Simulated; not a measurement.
# The vacancy V_C in SiC (F-43m) at charge +2, part 2 of 2

Aim: the structure, spin and electronic states of V_C in SiC (F-43m) with charge +2. The model is a cell of 64 host atoms with 1 C taken out.

Plane-wave PAW DFT, r2SCAN; relaxation and single points of a defect supercell at fixed charge in a uniform background.

So far: The starting structure; Relaxing the atoms, r2SCAN.

## Step 3: Single point on the relaxed structure

Level of this step: plane-wave PAW DFT, r2SCAN; single point of a charged defect supercell on the structure relaxed with r2SCAN; PAW set soft_1.

Defect states can disperse in a cell of this size, so the energy is taken again at a 2×2×2 shifted mesh, on the relaxed structure. This run also reports how far each state near the gap is spread.

The sampling is now a 2×2×2 shifted mesh.

qp2.point/input.yaml

```yaml
crystal:
  checkpoint: "../qp2.relax.run"
  host: checkpoint
total_charge: 2
basis:
  ecutwfc: 500
  xc_grid: 2
hamiltonian:
  xc: r2scan
  pseudopotentials: { kind: paw, paw: { folder: soft_1 } }
kpoints:
  mp_grid: { grid: [2, 2, 2], shift: [0.5, 0.5, 0.5] }
scf:
  occupations: { method: fermi_dirac, width: 0.01 }
  max_iter: 80
output:
  forces: true
  eigenvalues: true
  charged_corrections:
    epsilon: 7.06
    static_epsilon: 10.43
    defect_position: [0.375, 0.375, 0.375]
  eigenstates: { localisation: true }
  populations: true
checkpoint:
  read: "../qp2.relax.run"
  write: "../qp2.point.run"
  compress: false
  write_wavefunctions: false
  write_every: 100000
```

The run is started by

```console
$ dft run input.yaml --threads 4 --pin off --max-ram 7536MiB --backend cpu --events-out ev --progress --plain --runs-dir out
```

Numbers of over 12 decimals in the logs are rounded to 6 here.

The log of the run:

```text
[...]
Warning: at least one further symmetry operation maps every atom of the structure, as the run holds it, onto an atom to within 2.10e-5 (fractional), and is not used: no operation is sought that the atoms, as the run holds them, miss by more than 2.00e-5, [...]
crystal.checkpoint: the structure is that of <dir>, a `relax` run, at its step 7: its result, under r2scan at a charge of 2 e; 63 atoms read, 0 with a starting moment; crystal.structure_sha256 for this input is
[...]
Crystal: 63 atoms, lattice volume = 661.501 Å³
Basis set: ecut = 500 eV, 16831 PW (Γ), exchange–correlation on 128×128×128 points (8 copies of the dense FFT grid, shifted against one another)
Bands: 188, of which v1, the nominal top of the filled ones, is band 125 counted from 1 (124 counted from 0)
Symmetry: 1 space group operations
[...]
k-points: 4 of 8 (time reversal used)
[...]
SCF iter   6: F=-28287.993792 eV  HF=-28287.993792 eV  |F-HF|=3.72e-9  |Δ(HF+E_count)|=   4.51e-7  Δρ=2.34e-6  dr2=3.85e-8  dr2_τ=3.42e-9  ethr=4.00e-11  ⟨swp⟩=12.0  Hψ=3764  notcnv=0
SCF 1 converged in 6 iterations: F = -28287.993792 eV  dr2 = 3.85e-8
[...]
SCF converged after 6 iterations
Free energy (F): -28287.993792 eV
[...]
Internal energy: -28287.993792 eV  (E = F + TS)
E sigma→0 (E₀):  -28287.993792 eV
Fermi energy:    10.079268 eV
[...]
--- Forces (eV/Å), atoms counted from 1 ---
  atom   1  Si    -0.03211644    -0.03036898     0.03120570
  atom   2  Si    -0.09291425    -0.02206697     0.02240647
  [... 8 atoms left out ...]
  atom  11  Si    -0.02796262     0.00976539     0.02795079
  [... 2 atoms left out ...]
  atom  14  C     -0.03396238     0.00033016    -0.02905123
  [... 3 atoms left out ...]
  atom  18  Si    -0.02765800    -0.02662823    -0.01304352
  [... 11 atoms left out ...]
  atom  30  C     -0.04978913     0.10745969    -0.10704687
  [... 2 atoms left out ...]
  atom  33  Si     0.00992759    -0.02435675     0.02651180
  [... 2 atoms left out ...]
  atom  36  C      0.00029566    -0.03216451    -0.02760594
  atom  37  C      0.00249172     0.02693505     0.03297398
  [... 7 atoms left out ...]
  atom  45  C      0.10576525     0.10909982     0.04739252
  [... 6 atoms left out ...]
  atom  52  C      0.10548865    -0.05045522    -0.10592262
  [... 3 atoms left out ...]
  atom  56  Si    -0.07116394    -0.06958328     0.06862788
  [... 7 atoms left out ...]
  max |Σ_I F_I| component: 7.54e-3 eV/Å
--- Charged-cell corrections in eV (Makov–Payne, q = +2.000 e, ε = 7.060 of the electrons, 10.430 with the ions) ---
[...]
E_corr1          = +1.328327  (monopole, q²α_M/2εL)
  F Makov-Payne    = n/a  (the rows are of the electrons' constant alone; dft place-levels tells what screens the charge)
[...]
--- Band table (eV) ---
[...]
[... further k-points left out ...]
--- Löwdin populations: 63 sites ---
  site symbol       q [e]
     0     Si      2.9240
     1     Si      2.9169
  [... 8 atoms left out ...]
    10     Si      3.0889
  [... 2 atoms left out ...]
    13      C      4.9343
  [... 3 atoms left out ...]
    17     Si      3.0890
  [... 11 atoms left out ...]
    29      C      4.9377
  [... 2 atoms left out ...]
    32     Si      3.0886
  [... 2 atoms left out ...]
    35      C      4.9343
    36      C      4.9343
  [... 7 atoms left out ...]
    44      C      4.9378
  [... 6 atoms left out ...]
    51      C      4.9378
  [... 3 atoms left out ...]
    55     Si      3.0653
  [... 7 atoms left out ...]
  spilling = 0.009995 (of n_electrons = 250.000000)
```

Run time: 49 s. Hardware: 4 threads of Arm Neoverse V1, shared host; peak memory 3 GiB; 3.2 min of CPU time.

Under r2SCAN at a 2×2×2 shifted mesh the largest force component on this structure is 0.13 eV/Å, so it isn't at rest in these settings.

From eigenstates.tsv, first k-point; energies on the run's zero. The participation number counts the atoms that a state is spread over, of 63; bands count from 0.

| spin | band | energy (eV) | occupation | participation | largest share on | share |
| --- | --- | --- | --- | --- | --- | --- |
| both | 119 | 8.492 | 2.00 | 31.3 | C63 | 0.10 |
| both | 120 | 8.492 | 2.00 | 31.3 | C63 | 0.10 |
| both | 121 | 8.619 | 2.00 | 43.1 | C47 | 0.04 |
| both | 122 | 8.661 | 2.00 | 26.9 | Si11 | 0.08 |
| both | 123 | 8.893 | 2.00 | 42.9 | C23 | 0.04 |
| both | 124 | 8.893 | 2.00 | 42.9 | C39 | 0.05 |
| both | 125 | 11.253 | 0.00 | 10.5 | Si56 | 0.27 |
| both | 126 | 11.717 | 0.00 | 13.9 | Si11 | 0.19 |
| both | 127 | 11.717 | 0.00 | 13.9 | Si33 | 0.21 |
| both | 128 | 12.100 | 0.00 | 45.5 | Si11 | 0.08 |
| both | 129 | 12.100 | 0.00 | 45.5 | Si33 | 0.07 |

Under r2SCAN at the first k-point of a 2×2×2 shifted mesh, the highest filled state is spread over 43 of 63 atoms, and the lowest empty one, 2.36 eV above it, is spread over 11 of 63 atoms.

Valence electrons by atom (Löwdin), nearest atoms first, with the excess over far atoms of the same element, which can also hold differences between inequivalent host sites (the log counts sites from 0):

| atom | distance from the centre (Å) | electrons | excess |
| --- | --- | --- | --- |
| Si33 | 2.00 | 3.089 | 0.164 |
| Si11 | 2.00 | 3.089 | 0.164 |
| Si18 | 2.01 | 3.089 | 0.164 |
| Si56 | 2.02 | 3.065 | 0.141 |
| C45 | 3.06 | 4.938 | -0.016 |
| C52 | 3.06 | 4.938 | -0.016 |
| C30 | 3.06 | 4.938 | -0.016 |
| C36 | 3.07 | 4.934 | -0.019 |

From the caveats of place-levels on the r2SCAN run of this state at a 2×2×2 shifted mesh, each cut to its opening words:

- charge +2: it parts from the run at its places by a charge that spreads by about 2 Å along one vector (1.5 Å or more is wide), by its potential at epsilon 7.06, taken for [...]

## Step 4: Summary of results

```
charge                                                                 : +2
total moment                                                           : none, the run has no spin polarisation
energy gained in the first finished relaxation of this state as set up : 2.49 eV, from the randomly displaced start
largest displacement from the ideal sites                              : 0.14 Å
atoms nearest to the centre                                            : Si 2.00, Si 2.00, Si 2.01, Si 2.02, C 3.06, C 3.06, C 3.06, C 3.07, C 3.07, C 3.07, C 3.07, C 3.08, C 3.08, C 3.08 Å
highest filled state at the first k-point                              : spread over 43 of 63 atoms
lowest empty state at the first k-point                                : 2.36 eV above it, spread over 11 of 63 atoms
```

**Reading.** At charge +2 the cell relaxes by 2.49 eV from its start (a figure that depends in part on that start) in its first finished relaxation; after the last one (r2SCAN) atoms stand up to 0.14 Å from the ideal sites; at the first k-point the highest filled state is spread over 43 of 63 atoms and the lowest empty one lies 2.36 eV above it. place-levels (r2SCAN) holds charge +2 at 0 μB, and puts (+2/+1) at 1.38 eV above the valence top, with a gap of 1.69 eV. The energy fell by 2.491 eV from the randomly displaced start; against the sites as typed, Si56 ends farthest off, by 0.14 Å, once the mean shift is taken out. Against a neutral run at the same places, place-levels reads the difference in charge as wide (2.00 Å where it is widest against the cell, wide from 1.51 Å); the carrier so read can be that of either run. Keep in mind: the images are only 8.7 Å apart; r2SCAN makes the gap too small and tends to spread out bound carriers; force components of up to 0.13 eV/Å remain in a run at the final settings.

[Logs are printed without paths, hosts, clocks, repeated set-up lines and the standing remarks that a program may print on its own settings, such as how far it seeks lower states.]

[Hosts, paths, dates, database ids (printed as entryN), source tags and the programs' standing remarks are cut or masked in the printed files.]

[A defect's name tells the site on which it was built; relaxed atoms can leave that site.]

[For some hosts the program warned that the k-mesh of the response run may be too coarse for force constants and the static dielectric constant; such warnings are not shown here.]
